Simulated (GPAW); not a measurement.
# BeTe: what the settings do to the optical spectrum, part 2 of 2

How far do the settings move the optical read-outs of BeTe? The cell comes from an older database entry, whose edges can differ from later determinations, mostly by under a per cent.

GPAW 26.7.0; DFT, RPBE, plane-wave PAW (GPAW data sets), scalar-relativistic, RPA, optical limit.

So far, electronic dielectric constant ε∞, mean over x, y and z (by symmetry where fewer were run): step 4 (dielectric function, RPA) 6.90.

The database entry behind the starting cell differs from later determinations by our own check (an axis about 1.5 % short against later determinations), so it need not match the best structure at ambient conditions.

## (8) Coarser mesh, 8×8×8

A change of the response mesh tests the sum over the zone.

This step: DFT, RPBE, plane-wave PAW (GPAW data sets), scalar-relativistic, bands at fixed density (GPAW 26.7.0).

nscf.py

```python
from ase.dft.bandgap import bandgap
from gpaw import GPAW, FermiDirac

calc = GPAW('gs.gpw').fixed_density(kpts={'size': (8, 8, 8), 'gamma': True}, nbands=22, convergence={'bands': 16},
                                    occupations=FermiDirac(0.001), txt='nscf.txt')
print('gap (eV)', bandgap(calc, output=None)[0])
print('direct gap (eV)', bandgap(calc, direct=True, output=None)[0])
calc.write('full.gpw', mode='all')
```

Started as:

```console
OMP_NUM_THREADS=1 python nscf.py
```

Numbers of over 12 decimals in the logs are rounded to 6 here.

What it wrote:

```text
Diagonalizing LCAO Hamiltonian
Converting LCAO to pw mode
convergence criteria:
- Maximum integral of absolute [eigenst]ate change: 4e-08 eV^2 / valence electron
maximum number of iterations: 150

SCF iterations
|iter     |      energy | eigst |  dens |
|iter:   1||             | +2.74 |       |
|iter:   2||             | +1.34 |       |
|iter:   3||             | -0.73 |       |
|iter:   4||             | -2.33 |       |
|iter:   5||             | -3.97 |       |
|iter:   6||             | -5.24 |       |
|iter:   7||             | -6.68 |       |
|iter:   8||             | -7.64c|       |
SCF steps: 8
  __  _  _
 | _ |_)|_||  |
 |__||  | ||/\| - 26.7.0

Versions:
  Python: 3.12.14
  ASE:    3.29.0
  Numpy:  2.5.5
  Scipy:  1.18.1
  Libxc:  7.0.0

Input parameters:
  mode=PW(ecut=400.0),
  convergence={'bands': 16},
  gpts=array([20, 20, 20]),
  kpts=MonkhorstPack(size=(8, 8, 8), gamma=True),
  maxiter=150,
  nbands=22,
  occupations=Occupations(name='fermi-dirac', width=0.001, fixmagmom=False),
  parallel={},
  xc=XC(name='RPBE')

--- standard output ---
gap (eV) 1.939781
direct gap (eV) 3.606394
```

Elapsed: 6.5 s, on 1 thread of Arm Neoverse V2, shared host; peak memory 0.14 GiB.

Against step 3 (now k-mesh 8×8×8), the gap on the k-mesh stays at 1.94 eV.

## (9) Dielectric function on the coarser mesh, 8×8×8

The spectrum is a sum over the zone, so the mesh is the first thing to converge.

This step: DFT, RPBE, plane-wave PAW (GPAW data sets), scalar-relativistic, RPA, optical limit (GPAW 26.7.0).

df.py

```python
from gpaw.response.df import DielectricFunction

df = DielectricFunction('full.gpw', frequencies={'type': 'nonlinear', 'domega0': 0.03, 'omega2': 8},
                        ecut=50,
                        eta=0.1,
                        nbands=16,
                        txt='df.txt')
for direction in ['x']:
    df.get_dielectric_function(xc='RPA', direction=direction, filename=f'df_{direction}.csv')
```

Started as:

```console
OMP_NUM_THREADS=1 python df.py
```

What it wrote:

```text
Using integrator: PointIntegrator
NonLinearFrequencyDescriptor(from 0.000 to 37.517 eV, 426 points)
Nonperiodic BCs:  [False False False]
Using integrator: PointIntegrator
NonLinearFrequencyDescriptor(from 0.000 to 37.517 eV, 426 points)
Nonperiodic BCs:  [False False False]

Calculating chi0 body with:
    Ground state adapter containing:
    Number of spins: 1
    Number of kpoints: 512
    Number of irreducible kpoints: 29
    Number of completely occupied states: 4
    Number of partially occupied states: 4

    Linear response parametrization:
    q_c: [0.0, 0.0, 0.0]
[...]
Calculating chi0 optical extensions with:
    Ground state adapter containing:
    Number of spins: 1
    Number of kpoints: 512
    Number of irreducible kpoints: 29
    Number of completely occupied states: 4
    Number of partially occupied states: 4

    Linear response parametrization:
    Number of frequency points: 426
    Planewave cutoff: 50.0
    Number of bands: 16
    Number of planewaves: 27
    Broadening (eta): 0.1
Integrating chi0 head and wings.

Symmetries of q_c:
    Direct symmetries (Uq -> q): 24
    Indirect symmetries (TUq -> q): 24
In total 48 allowed symmetries.

29 groups of equivalent kpoints. 94.3359375% reduction.

Integral kind: spectral function wings
```

Elapsed: 2 s, on 1 thread; peak memory 0.18 GiB.

Read-outs, printed or worked out from the files:

* electronic dielectric constant ε∞, mean over x, y and z (by symmetry where fewer were run): 7.019

The sum runs over mesh points 0.25 Å⁻¹ apart with no interpolation, so peaks are partly noise of the mesh and static values carry its error.

The Im ε has structure finer than the step of the table below, so its rows give means over 0.5 eV, whole bins alone (the curve runs from 0 to 15.0 eV). Peaks (eV: height): base run 5.17: 22.6, 5.51: 23.1; dielectric function on the coarser mesh, 8×8×8 5.17: 31.7, 5.82: 11.2, 6.71: 13.9.

The runs together. The Im ε by photon energy; means over each step:

| photon energy (eV) | base run | dielectric function on the coarser mesh, 8×8×8 |
| --- | --- | --- |
| 0.5 | 0.0198 | 0.0209 |
| 1.0 | 0.0421 | 0.0445 |
| 1.5 | 0.0704 | 0.0747 |
| 2.0 | 0.111 | 0.119 |
| 2.5 | 0.178 | 0.194 |
| 3.0 | 0.323 | 0.367 |
| 3.5 | 1.13 | 1.39 |
| 4.0 | 4.76 | 5.78 |
| 4.5 | 9.69 | 11.5 |
| 5.0 | 18.0 | 21.0 |
| 5.5 | 18.7 | 10.9 |
| 6.0 | 10.6 | 9.04 |
| 6.5 | 10.1 | 12.3 |
| 7.0 | 6.58 | 10.6 |
| 7.5 | 4.16 | 4.72 |
| 8.0 | 4.06 | 2.35 |
| 8.5 | 3.20 | 1.64 |
| 9.0 | 2.34 | 2.40 |
| 9.5 | 2.23 | 2.61 |
| 10.0 | 1.95 | 2.40 |
| 10.5 | 1.67 | 1.76 |
| 11.0 | 1.29 | 1.25 |
| 11.5 | 1.32 | 1.22 |
| 12.0 | 0.983 | 1.22 |
| 12.5 | 0.980 | 0.709 |
| 13.0 | 0.808 | 0.741 |
| 13.5 | 0.689 | 0.814 |
| 14.0 | 0.723 | 0.648 |
| 14.5 | 0.573 | 0.548 |

ε∞ goes from 6.90 to 7.02, in 25 % of the base run's time with the bands' step included (this step alone took 2 s, against 4.5 s).

## (10) Cost and result

Times include the step that made the bands; memory is that of the last step alone.

Times are for 1 thread of Arm Neoverse V2, shared host. The runs compared:

| no. | run | electronic dielectric constant ε∞, mean over x, y and z (by symmetry where fewer were run) | time | memory (GiB) |
| --- | --- | --- | --- | --- |
| 1 | dielectric function, RPA | 6.903 | 35 s | 0.19 |
| 2 | broadening, 0.5 eV | 6.857 | 35 s | 0.19 |
| 3 | long-range kernel, α = 0.8 with scissors of 1 eV | 8.533 | 35 s | 0.19 |
| 4 | local-field cutoff, 100 eV | 6.734 | 37 s | 0.42 |
| 5 | dielectric function on the coarser mesh, 8×8×8 (k not converged) | 7.019 | 8.5 s | 0.18 |

## (11) Outcome

```json
{"electronic dielectric constant ε∞, mean over x, y and z (by symmetry where fewer were run) (RPA)": "6.90", "main peak of Im epsilon, first axis": "5.53 eV"}
```

What this shows: ε∞ moves most in “long-range kernel, α = 0.8 with scissors of 1 eV” (+24 %), “local-field cutoff, 100 eV” (-2 %) and “dielectric function on the coarser mesh, 8×8×8” (+2 %). It changes by under 1 % in “broadening, 0.5 eV”. On the mesh the gap is 1.94 eV and the least direct gap 3.61 eV, so on this mesh the band edges lie at different points. Across the runs of step 10 the electronic dielectric constant ε∞, mean over x, y and z (by symmetry where fewer were run) runs from 6.73 (local-field cutoff, 100 eV) to 8.53 (long-range kernel, α = 0.8 with scissors of 1 eV), while the wall time spans a factor of 4.4. In the base spectrum excitons and phonon-assisted transitions are missing; RPBE gaps are as a rule too small, which pulls the onset down and ε∞ up. Long-range and bootstrap kernels model the attraction of electron and hole only roughly. Spin-orbit coupling is left out although heavy atoms are present. The sum runs over mesh points, so small or evenly spaced maxima can still be ripples of the mesh. Besides steps told in other documents, this task had 2 runs with a known fault of program or setting; those not told in a step above aren't shown.

[Machine, clock and banner lines and Python warnings are left out of the logs.]

[Logs are printed without paths, hosts, clocks, repeated set-up lines and the standing remarks that a program may print on its own settings, such as how far it seeks lower states.]

[Hosts, paths, dates, database ids (printed as entryN), source tags and the programs' standing remarks are cut or masked in the printed files.]
